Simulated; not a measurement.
# B_i (void) (+2) in a 72-atom cell of MgF2 (P4_2/mnm)

Wanted: the geometry of B_i (void) at charge +2 in MgF2 (P4_2/mnm), and the states that it brings. We take a cell of 72 host atoms with 1 B put in.

Program: an electronic-structure code. Level of theory: plane-wave PAW DFT, PBEsol; relaxation and single points of a defect supercell at fixed charge in a uniform background. Results are calculated unless marked as measured.

## 1. Set-up

The cell holds 73 atoms: 24 Mg, 48 F and 1 B. Its edges and angles: a = 9.279 Å, b = 9.279 Å, c = 9.191 Å, α = 90.0°, β = 90.0°, γ = 90.0°. It derives from MgF2 (space group P4_2/mnm). Nearest the centre at fractional (0.000, 0.250, 0.250): B73 at 0.00 Å, F6 at 1.84 Å, F45 at 1.84 Å, F40 at 1.84 Å, F11 at 1.84 Å, Mg26 at 2.44 Å, Mg8 at 2.44 Å, Mg37 at 2.44 Å. The cell carries charge +2.

As a file:

```xyz
73
Lattice="9.2787 0.0000 0.0000 0.0000 9.2787 0.0000 0.0000 0.0000 9.1909" Properties=species:S:1:pos:R:3 pbc="T T T"
Mg    2.3197    2.3197    1.5318
Mg    0.0000    0.0000    0.0000
F     3.2315    3.2315    0.0000
F     3.7276    0.9118    1.5318
F     1.4079    1.4079    0.0000
F     0.9118    3.7276    1.5318
Mg    2.3197    2.3197    4.5955
Mg    0.0000    0.0000    3.0636
F     3.2315    3.2315    3.0636
F     3.7276    0.9118    4.5955
F     1.4079    1.4079    3.0636
F     0.9118    3.7276    4.5955
Mg    2.3197    2.3197    7.6591
Mg    0.0000    0.0000    6.1273
F     3.2315    3.2315    6.1273
F     3.7276    0.9118    7.6591
F     1.4079    1.4079    6.1273
F     0.9118    3.7276    7.6591
Mg    2.3197    6.9591    1.5318
Mg    0.0000    4.6394    0.0000
F     3.2315    7.8709    0.0000
F     3.7276    5.5512    1.5318
F     1.4079    6.0472    0.0000
F     0.9118    8.3669    1.5318
Mg    2.3197    6.9591    4.5955
Mg    0.0000    4.6394    3.0636
F     3.2315    7.8709    3.0636
F     3.7276    5.5512    4.5955
F     1.4079    6.0472    3.0636
F     0.9118    8.3669    4.5955
Mg    2.3197    6.9591    7.6591
Mg    0.0000    4.6394    6.1273
F     3.2315    7.8709    6.1273
F     3.7276    5.5512    7.6591
F     1.4079    6.0472    6.1273
F     0.9118    8.3669    7.6591
Mg    6.9591    2.3197    1.5318
Mg    4.6394    0.0000    0.0000
F     7.8709    3.2315    0.0000
F     8.3669    0.9118    1.5318
F     6.0472    1.4079    0.0000
F     5.5512    3.7276    1.5318
Mg    6.9591    2.3197    4.5955
Mg    4.6394    0.0000    3.0636
F     7.8709    3.2315    3.0636
F     8.3669    0.9118    4.5955
F     6.0472    1.4079    3.0636
F     5.5512    3.7276    4.5955
Mg    6.9591    2.3197    7.6591
Mg    4.6394    0.0000    6.1273
F     7.8709    3.2315    6.1273
F     8.3669    0.9118    7.6591
F     6.0472    1.4079    6.1273
F     5.5512    3.7276    7.6591
Mg    6.9591    6.9591    1.5318
Mg    4.6394    4.6394    0.0000
F     7.8709    7.8709    0.0000
F     8.3669    5.5512    1.5318
F     6.0472    6.0472    0.0000
F     5.5512    8.3669    1.5318
Mg    6.9591    6.9591    4.5955
Mg    4.6394    4.6394    3.0636
F     7.8709    7.8709    3.0636
F     8.3669    5.5512    4.5955
F     6.0472    6.0472    3.0636
F     5.5512    8.3669    4.5955
Mg    6.9591    6.9591    7.6591
Mg    4.6394    4.6394    6.1273
F     7.8709    7.8709    6.1273
F     8.3669    5.5512    7.6591
F     6.0472    6.0472    6.1273
F     5.5512    8.3669    7.6591
B     0.0000    2.3197    2.2977
```

The host's dielectric constants go in as inputs: (2.03, 2.03, 2.06) for the electrons alone, (5.73, 5.73, 4.84) with the ions, from a response run on this crystal (DFPT, PBEsol) at that run's own cell.

The cell's shortest repeat is 9.2 Å.

Spin is on, and the cell's moment is fixed at 1 μB.

## 2. Relaxing the atoms, PBEsol

Random displacements of about 0.05 Å break the site symmetry at the start, so that the relaxation can reach a distorted minimum if there is one. Forces are taken at one point at (¼, ¼, ¼). The cell holds 2 electrons fewer than the neutral one, with a uniform background that keeps it neutral on the whole. The electron count is odd, so at least one spin is unpaired; this run locks the moment at 1 μB.

File qp2_M1.relax/input.yaml:

```yaml
crystal:
  lattice:
    - [4.63936861, 0.0, 0.0]
    - [0.0, 4.63936861, 0.0]
    - [0.0, 0.0, 3.06364118]
  atoms:
    - { symbol: Mg, position: [0.5, 0.5, 0.5] }
    - { symbol: Mg, position: [0.0, 0.0, 0.0] }
    - { symbol: F, position: [0.69653738, 0.69653738, 0.0] }
    - { symbol: F, position: [0.80346262, 0.19653738, 0.5] }
    - { symbol: F, position: [0.30346262, 0.30346262, 0.0] }
    - { symbol: F, position: [0.19653738, 0.80346262, 0.5] }
  supercell: [2, 2, 3]
  defects: [{ interstitial: { symbol: B, position: [0.0, 0.25, 0.25] } }]
total_charge: 2
basis:
  ecutwfc: 420
  xc_grid: 2
hamiltonian:
  xc: pbesol
  pseudopotentials: { kind: paw, paw: { folder: soft_1 }, xc_functional: pbe }
kpoints:
  mp_grid: { grid: [1, 1, 1], shift: [0.25, 0.25, 0.25] }
magnetization:
  spin_polarized: true
  initial_magnetization: 1
  spin_locking: { lock_magnetization: hard }
scf:
  occupations: { method: fixed }
  max_iter: 100
output:
  forces: true
  charged_corrections: { epsilon: [2.03, 2.03, 2.06], static_epsilon: [5.73, 5.73, 4.84] }
relax:
  f_tol: 0.02
  max_steps: 80
  random_displacement: { amplitude: 0.05, seed: 8870 }
checkpoint:
  write: "../qp2_M1.relax.run"
  compress: false
  write_wavefunctions: true
  write_every: 100000
```

The run is started by

```console
$ dft run input.yaml --threads 4 --pin off --max-ram 15073MiB --backend cpu --events-out ev --progress --plain --runs-dir out
```

Numbers of over 12 decimals in the logs are rounded to 6 here.

The log of the run:

```text
[... repeated set-up lines and file paths are left out, and long positions are rounded to six places ...]
Engine: dft, aarch64-unknown-linux-gnu
Pseudopotentials: kind: paw
Pseudopotential: Mg, paw, valence charge 10, recommended cutoff 420 eV (normal), soft_1/Mg.paw
Pseudopotential: F, paw, valence charge 7, recommended cutoff 420 eV (normal), soft_1/F.paw
Pseudopotential: B, paw, valence charge 3, recommended cutoff 420 eV (normal), soft_1/B.paw
Functional definition: PBEsol
  exchange = pbesol_x
  correlation = pbesol_c
Crystal: 73 atoms, lattice volume = 791.292 Å³
Basis set: ecut = 420 eV, 15483 PW (Γ), exchange–correlation on 128×128×128 points (8 copies of the dense FFT grid, shifted against one another)
Bands: 362, of which v1, the nominal top of the filled ones, is band 289 counted from 1 (288 counted from 0)
Symmetry: 1 space group operations
k-points: 1
Non-local potential: Mg, projectors of the file, l = 0: 3, l = 1: 2, l = 2: 1
Non-local potential: F, projectors of the file, l = 0: 2, l = 1: 2, l = 2: 1
Non-local potential: B, projectors of the file, l = 0: 2, l = 1: 2, l = 2: 1
PAW form: soft (Blöchl's): semilocal exchange-correlation on the pseudo side does not see the compensation charge
PAW frozen core: Mg, regenerated for the run's functional, and the local potential with it (the file was generated under x = pbe(κ = 0.804, μ = 0.219515), c = pbe(β = 0.066725))
PAW frozen core: F, regenerated for the run's functional, and the local potential with it (the file was generated under x = pbe(κ = 0.804, μ = 0.219515), c = pbe(β = 0.066725))
PAW frozen core: B, regenerated for the run's functional, and the local potential with it (the file was generated under x = pbe(κ = 0.804, μ = 0.219515), c = pbe(β = 0.066725))
PAW one-centre angular grid: Mg, 110 points (default); XC on 64 Gauss nodes
PAW one-centre angular grid: F, 110 points (default); XC on 64 Gauss nodes
PAW one-centre angular grid: B, 110 points (default); XC on 64 Gauss nodes
Initial density: superposition of atomic densities (chi_scale 0.1, normalization cell, long waves kept (reshape's long-wave potential 0.27 eV rms))
Starting moments: Σ|m| = 1 μB on 73 of 73 sites
Initial wavefunctions: pseudopotential atomic-orbital guess
Functional: x = pbesol(κ = 0.804, μ = 0.123457), c = pbesol(β = 0.046)
SCF iter   1: F=—  HF=-84613.493576 eV  |F-HF|=—  |Δ(HF+E_count)|=         —  Δρ=6.17e-2 (↑5.82e-2 ↓6.17e-2)  dr2=7.89e1  dr2_m=2.54e-1  M=1.000 μB ∫|m|=1.058 μB  β_m=0.30  ethr=3.10e-3  ⟨swp⟩=5.0  Hψ=2136  notcnv=0  defer=140
preconditioner: auto → Resta (q_TF=auto, 2.588 Å⁻¹)  ε∞=3.0  [insulator: Δε(μ)=1.867 eV  Ē_g=18.237 eV  n_scr=250 (ndim 8)  ℏωp=25.9 eV  f_vac=0.004  ε∞_Penn≈3.0]
spin=Collinear: Resta preconditioning applied to the charge; magnetization (m = ρ↑ − ρ↓) channel mixes plain (no charge-response kernel on spin).
SCF iter   2: F=—  HF=-84595.541690 eV  |F-HF|=—  |Δ(HF+E_count)|=    1.80e1  Δρ=3.76e-2 (↑3.53e-2 ↓3.76e-2)  dr2=3.38e1  dr2_m=1.33e-1  M=1.000 μB ∫|m|=1.056 μB  β_m=0.52  ethr=3.10e-3  ⟨swp⟩=2.0  Hψ=1309  notcnv=0  defer=139
SCF iter   3: F=—  HF=-84585.462928 eV  |F-HF|=—  |Δ(HF+E_count)|=    1.01e1  Δρ=1.05e-2 (↑9.79e-3 ↓1.05e-2)  dr2=3.87e0  dr2_m=1.13e-2  M=1.000 μB ∫|m|=1.051 μB  β_m=0.61  ethr=3.10e-3  ⟨swp⟩=3.0  Hψ=1313  notcnv=0  defer=142
SCF iter   4: F=—  HF=-84584.485186 eV  |F-HF|=—  |Δ(HF+E_count)|=   9.78e-1  Δρ=3.57e-3 (↑3.35e-3 ↓3.57e-3)  dr2=3.19e-1  dr2_m=8.19e-4  M=1.000 μB ∫|m|=1.052 μB  β_m=0.67  ethr=6.72e-4  ⟨swp⟩=2.0  Hψ=1113  notcnv=0  defer=143
SCF iter   5: F=—  HF=-84584.463269 eV  |F-HF|=—  |Δ(HF+E_count)|=   2.19e-2  Δρ=1.70e-3 (↑1.70e-3 ↓1.63e-3)  dr2=6.50e-2  dr2_m=8.86e-5  M=1.000 μB ∫|m|=1.052 μB  β_m=0.64  ethr=5.53e-5  ⟨swp⟩=3.0  Hψ=1340  notcnv=0  defer=143
SCF iter   6: F=—  HF=-84584.461699 eV  |F-HF|=—  |Δ(HF+E_count)|=   1.57e-3  Δρ=5.86e-4 (↑5.19e-4 ↓5.86e-4)  dr2=6.77e-3  dr2_m=8.50e-5  M=1.000 μB ∫|m|=1.052 μB  β_m=0.80  ethr=1.13e-5  ⟨swp⟩=3.0  Hψ=977  notcnv=0  defer=143
SCF iter   7: F=—  HF=-84584.470271 eV  |F-HF|=—  |Δ(HF+E_count)|=   8.57e-3  Δρ=2.10e-4 (↑2.07e-4 ↓2.10e-4)  dr2=8.78e-4  dr2_m=2.50e-6  M=1.000 μB ∫|m|=1.051 μB  β_m=0.71  ethr=1.17e-6  ⟨swp⟩=2.0  Hψ=1161  notcnv=0  defer=143
SCF iter   8: F=—  HF=-84584.470339 eV  |F-HF|=—  |Δ(HF+E_count)|=   6.78e-5  Δρ=6.19e-5 (↑6.01e-5 ↓6.19e-5)  dr2=8.19e-5  dr2_m=4.76e-7  M=1.000 μB ∫|m|=1.051 μB  β_m=0.82  ethr=1.52e-7  ⟨swp⟩=2.0  Hψ=974  notcnv=0  defer=143
SCF iter   9: F=—  HF=-84584.470440 eV  |F-HF|=—  |Δ(HF+E_count)|=   1.01e-4  Δρ=3.10e-5 (↑3.07e-5 ↓3.10e-5)  dr2=1.82e-5  dr2_m=9.76e-8  M=1.000 μB ∫|m|=1.051 μB  β_m=0.70  ethr=1.42e-8  ⟨swp⟩=2.0  Hψ=1146  notcnv=0  defer=143
SCF iter  10: F=-84584.470439 eV  HF=-84584.470440 eV  |F-HF|=7.38e-7  |Δ(HF+E_count)|=   1.79e-7  Δρ=1.60e-5 (↑1.53e-5 ↓1.60e-5)  dr2=4.97e-6  dr2_m=3.49e-8  M=1.000 μB ∫|m|=1.051 μB  ethr=1.73e-9  ⟨swp⟩=4.0  Hψ=1968  notcnv=0
SCF 1 converged in 10 iterations: F = -84584.470439 eV  dr2 = 4.97e-6
  greatest PAW one-centre occupation: 1.000 electrons in one spin orbital (limit 2), on the Mg atom at site 13 (counted from 0), in its partial waves of l = 0
relax step   1: F+E_penalty+E_count = -84584.47043937 eV  Δ(F+E_penalty+E_count) = +0.000e0 eV  max|allowed force component| = 4.475e0 eV/Å  Δτ_max = 0.0000 Å  (10 SCF iters, dr2 threshold 1.00e-5 eV, accepted)
[... the SCF cycles and remarks between the steps are left out from here to the last step ...]
relax step   2: F+E_penalty+E_count = -84587.34406086 eV  Δ(F+E_penalty+E_count) = -2.874e0 eV  max|allowed force component| = 2.805e0 eV/Å  Δτ_max = 0.1161 Å  (6 SCF iters, dr2 threshold 1.00e-4 eV, accepted)
relax step   3: F+E_penalty+E_count = -84589.26128607 eV  Δ(F+E_penalty+E_count) = -1.917e0 eV  max|allowed force component| = 6.205e-1 eV/Å  Δτ_max = 0.1961 Å  (6 SCF iters, dr2 threshold 1.00e-4 eV, accepted)
relax step   4: F+E_penalty+E_count = -84589.62279517 eV  Δ(F+E_penalty+E_count) = -3.615e-1 eV  max|allowed force component| = 1.341e0 eV/Å  Δτ_max = 0.1045 Å  (7 SCF iters, dr2 threshold 2.41e-5 eV, accepted)
relax step   5: F+E_penalty+E_count = -84589.79747814 eV  Δ(F+E_penalty+E_count) = -1.747e-1 eV  max|allowed force component| = 2.418e0 eV/Å  Δτ_max = 0.1941 Å  (6 SCF iters, dr2 threshold 1.00e-4 eV, accepted)
relax step   6: F+E_penalty+E_count = -84590.06606644 eV  Δ(F+E_penalty+E_count) = -2.686e-1 eV  max|allowed force component| = 8.355e-1 eV/Å  Δτ_max = 0.0868 Å  (5 SCF iters, dr2 threshold 1.00e-4 eV, accepted)
relax step   7: F+E_penalty+E_count = -84590.54562701 eV  Δ(F+E_penalty+E_count) = -4.796e-1 eV  max|allowed force component| = 1.099e0 eV/Å  Δτ_max = 0.2000 Å  (6 SCF iters, dr2 threshold 8.33e-5 eV, accepted)
relax step   8: F+E_penalty+E_count = -84590.82317719 eV  Δ(F+E_penalty+E_count) = -2.776e-1 eV  max|allowed force component| = 5.904e-1 eV/Å  Δτ_max = 0.1946 Å  (6 SCF iters, dr2 threshold 1.00e-4 eV, accepted)
relax step   9: F+E_penalty+E_count = -84590.94642008 eV  Δ(F+E_penalty+E_count) = -1.232e-1 eV  max|allowed force component| = 3.627e-1 eV/Å  Δτ_max = 0.0734 Å  (5 SCF iters, dr2 threshold 1.00e-4 eV, accepted)
relax step  10: F+E_penalty+E_count = -84591.05534086 eV  Δ(F+E_penalty+E_count) = -1.089e-1 eV  max|allowed force component| = 3.250e-1 eV/Å  Δτ_max = 0.2000 Å  (6 SCF iters, dr2 threshold 3.80e-5 eV, accepted)
relax step  11: F+E_penalty+E_count = -84591.08919407 eV  Δ(F+E_penalty+E_count) = -3.385e-2 eV  max|allowed force component| = 8.656e-2 eV/Å  Δτ_max = 0.0677 Å  (5 SCF iters, dr2 threshold 3.99e-5 eV, accepted)
relax step  12: F+E_penalty+E_count = -84591.09553334 eV  Δ(F+E_penalty+E_count) = -6.339e-3 eV  max|allowed force component| = 7.605e-2 eV/Å  Δτ_max = 0.0530 Å  (6 SCF iters, dr2 threshold 5.32e-7 eV, accepted)
relax step  13: F+E_penalty+E_count = -84591.09752154 eV  Δ(F+E_penalty+E_count) = -1.988e-3 eV  max|allowed force component| = 3.924e-2 eV/Å  Δτ_max = 0.0170 Å  (5 SCF iters, dr2 threshold 4.10e-7 eV, accepted)
relax step  14: F+E_penalty+E_count = -84591.09761072 eV  Δ(F+E_penalty+E_count) = -8.917e-5 eV  max|allowed force component| = 1.460e-2 eV/Å  Δτ_max = 0.0068 Å  (5 SCF iters, dr2 threshold 4.10e-7 eV, accepted)
iter 1 solved again at ethr=1.72e-11 eV; its pass at ethr=3.10e-3 eV (dr2=9.92e-8 eV) is discarded
SCF iter   1: F=—  HF=-84591.097611 eV  |F-HF|=—  |Δ(HF+E_count)|=         —  Δρ=2.43e-6 (↑2.43e-6 ↓2.35e-6)  dr2=9.91e-8  dr2_m=1.38e-9  M=1.000 μB ∫|m|=1.026 μB  β_m=0.30  ethr=1.72e-11  ⟨swp⟩=1.0  Hψ=1756  notcnv=0  defer=138
SCF iter   2: F=-84591.097611 eV  HF=-84591.097611 eV  |F-HF|=1.82e-8  |Δ(HF+E_count)|=   1.43e-8  Δρ=1.70e-6 (↑1.70e-6 ↓1.66e-6)  dr2=5.40e-8  dr2_m=8.11e-10  M=1.000 μB ∫|m|=1.026 μB  ethr=1.72e-11  ⟨swp⟩=3.0  Hψ=1698  notcnv=0
SCF 15 converged in 2 iterations: F = -84591.097611 eV  dr2 = 5.40e-8
relax step  15: F+E_penalty+E_count = -84591.09761073 eV  Δ(F+E_penalty+E_count) = -1.048e-8 eV  max|allowed force component| = 1.460e-2 eV/Å  Δτ_max = 0.0000 Å  (2 SCF iters, accepted)
NSCF: frozen V_eff on 1 k-points
the band table was solved once a step of the walk had ended and its energy, with any forces and stress, was formed, with the checks that follow a solve (2996 applications of the Hamiltonian). They found nothing against the state; [...]
SCF converged after 2 iterations
Magnetization: 1.0000 μB (289.0000 up, 288.0000 down)
Absolute magnetization: 1.0266 μB (∫|ρ↑−ρ↓|, with the PAW one-centre terms)
Spin contamination: 0.0017 ħ² per cell (⟨S²⟩ above its minimum at these occupations)
Per-site moments (μB) at R_I (Å): [(0.00212386, 0.784102), (-2.2171105565875023e-5, 0.791724), (0.000301582, 0.784102), [... 70 left out ...]
Free energy (F): -84591.097611 eV
Harris-Foulkes:  -84591.097611 eV  (|F-HF|=1.82e-8)
Internal energy: -84591.097611 eV  (E = F + TS)
E sigma→0 (E₀):  -84591.097611 eV
Fermi energy:    6.274617 (↑ 6.274617, ↓ 2.398440) eV
--- Per-component energies (eV) ---
  E_band       = -9846.284630
  E_kinetic    = 11281.513118
  E_local      = -66299.561469  (includes V_loc(G=0)·N_el)
  E_nonlocal   = 8892.739716
  E_hartree    = 23187.080879
  E_xc         = -4324.922283
  E_vxc        = -5582.530544  (∫ρ·V_xc dr)
  E_paw        = -16547.830934  (= ΣΔE_a)
  E_vpaw       = -4512.636405  (= ΣTr[D̂ρ^β])
  E_aug_tail   = 0.029299  (compensation charges beyond the density's cutoff)
  E_ewald      = -40783.610591
  E_core_change = 3.464654  (= ΣΔE_core)
  E_smearing   = -0.000000  (= −TS)
  E_closure    = -0.000000  (closes the sum)
  E_deformation_potential = 26.007914  (in the stress; not in F)
  Σ components = -84591.097611   (vs F -84591.097611, Δ=0.00e0)
--- Forces (eV/Å), atoms counted from 1 ---
  atom   1  Mg     0.00548495    -0.00474268     0.00242342
  atom   2  Mg    -0.00005032    -0.00105316    -0.00011867
  [... 3 atoms left out ...]
  atom   6  F     -0.00157116    -0.00023961     0.00017990
  [... 1 atom left out ...]
  atom   8  Mg     0.00352441     0.01062752     0.00792649
  [... 2 atoms left out ...]
  atom  11  F      0.01072826     0.00354262    -0.00884479
  atom  12  F      0.00009507    -0.00067347    -0.00033123
  [... 13 atoms left out ...]
  atom  26  Mg    -0.00206398    -0.00408636     0.00570018
  [... 10 atoms left out ...]
  atom  37  Mg    -0.00476630    -0.00086375     0.00782342
  [... 2 atoms left out ...]
  atom  40  F     -0.00271548     0.00256774    -0.01305497
  [... 4 atoms left out ...]
  atom  45  F     -0.00159708     0.01079799    -0.00744985
  [... 27 atoms left out ...]
  atom  73  B     -0.01038740    -0.01460456     0.01403281
  max |Σ_I F_I| component: 1.19e-4 eV/Å
--- Charged-cell corrections in eV (Makov–Payne, q = +2.000 e, ε = [5.730, 5.730, 4.840]) ---
  F (periodic)     = -84591.097611  (uncorrected; the corrections below are reported, never added to it)
  E_corr1          = +1.627891  (monopole, q²α_M/2ε̄L, of the cell on which ε is isotropic)
  F Makov-Payne    = -84589.469720  (F + E_corr1; no measured alignment; for a localised charge, not one spread in a band: unchecked)
  no potential alignment in this run, which stands beside a crystal: run the host's input off dft write-host-input, and read the two finished runs by dft place-levels (neither reads a slab, a wire or a sheet, whose cell leaves a vacuum)
--- Band table (eV) ---
  k-point 0 ↑: bands = ["-68.8072", "-68.7489", "-68.4190", "-68.4088", [... 354 left out ...] "17.8866", "17.9403", "17.9884", "17.9958"]
  k-point 0 ↓: bands = ["-68.8070", "-68.7481", "-68.4183", "-68.4062", [... 354 left out ...] "17.8952", "17.9598", "17.9981", "18.0113"]
--- Relaxed structure (15 steps of the walk, 15 accepted, 0 SCFs on fresh bases) ---
  F+E_penalty+E_count = -84591.09761073 eV   max|allowed force component| = 1.460e-2 eV/Å
  atoms:
    - { symbol: Mg, position: [0.265003, 0.267030, 0.151074] }
    - { symbol: Mg, position: [0.012692, -0.009861, -0.008402] }
    [... 3 atoms left out ...]
    - { symbol: F, position: [0.124589, 0.434663, 0.169520] }
    [... 1 atom left out ...]
    - { symbol: Mg, position: [0.001611, -0.046068, 0.350947] }
    [... 2 atoms left out ...]
    - { symbol: F, position: [0.101730, 0.163784, 0.329514] }
    - { symbol: F, position: [0.103903, 0.408911, 0.493471] }
    [... 13 atoms left out ...]
    - { symbol: Mg, position: [0.013037, 0.524266, 0.334806] }
    [... 10 atoms left out ...]
    - { symbol: Mg, position: [0.714325, 0.252345, 0.151667] }
    [... 2 atoms left out ...]
    - { symbol: F, position: [0.903406, 0.104256, 0.190434] }
    [... 4 atoms left out ...]
    - { symbol: F, position: [0.895235, 0.315262, 0.315402] }
    [... 27 atoms left out ...]
    - { symbol: B, position: [-0.007259, 0.223522, 0.236127] }
```

It took 6.7 min on 4 threads of Arm Neoverse V1, shared host; peak memory 3.2 GiB.

The steps of the relaxation:

```
step  energy less that of the first step (eV)  largest force component (eV/Å)
   1                                   0.0000                          4.4752
   2                                  -2.8736                          2.8049
   3                                  -4.7908                          0.6205
   4                                  -5.1524                          1.3410
   5                                  -5.3270                          2.4184
   6                                  -5.5956                          0.8355
   7                                  -6.0752                          1.0986
   8                                  -6.3527                          0.5904
   9                                  -6.4760                          0.3627
  10                                  -6.5849                          0.3250
  11                                  -6.6188                          0.0866
  12                                  -6.6251                          0.0760
  13                                  -6.6271                          0.0392
  14                                  -6.6272                          0.0146
  15                                  -6.6272                          0.0146
```

The atoms that moved most (Å, from the sites as typed, ahead of the random displacement, the mean shift of all atoms taken out):

```
atom      dx      dy      dz  length
 F45   0.434  -0.308  -0.160   0.556
 F11  -0.465   0.110  -0.030   0.479
 Mg8   0.014  -0.430   0.167   0.461
  F6   0.243   0.303   0.031   0.390
Mg37  -0.332   0.020  -0.133   0.358
 B73  -0.069  -0.248  -0.123   0.285
 F29  -0.059   0.258   0.043   0.269
Mg26   0.120   0.223   0.019   0.254
```

The largest force component ends at 0.0146 eV/Å, within the tolerance of 0.02 eV/Å. The energy fell by 6.63 eV, counted from the randomly displaced start.

Neighbours of B73 at the end:

```
atom  distance (Å)
 F11         1.438
 F45         1.440
 F40         1.445
  F6         2.389
 Mg1         2.675
Mg37         2.711
  F5         2.712
 Mg8         2.716
 F39         2.720
```

Among the atoms that came to bonding distance: F11–B73 1.44 Å (from 1.84); F40–B73 1.45 Å (from 1.84); F45–B73 1.44 Å (from 1.84).

(Continued in part 2 of 2.)

[Logs are printed without paths, hosts, clocks, repeated set-up lines and the standing remarks that a program may print on its own settings, such as how far it seeks lower states.]

[Hosts, paths, dates, database ids (printed as entryN), source tags and the programs' standing remarks are cut or masked in the printed files.]

[A defect's name tells the site on which it was built; relaxed atoms can leave that site.]

[For some hosts the program warned that the k-mesh of the response run may be too coarse for force constants and the static dielectric constant; such warnings are not shown here.]
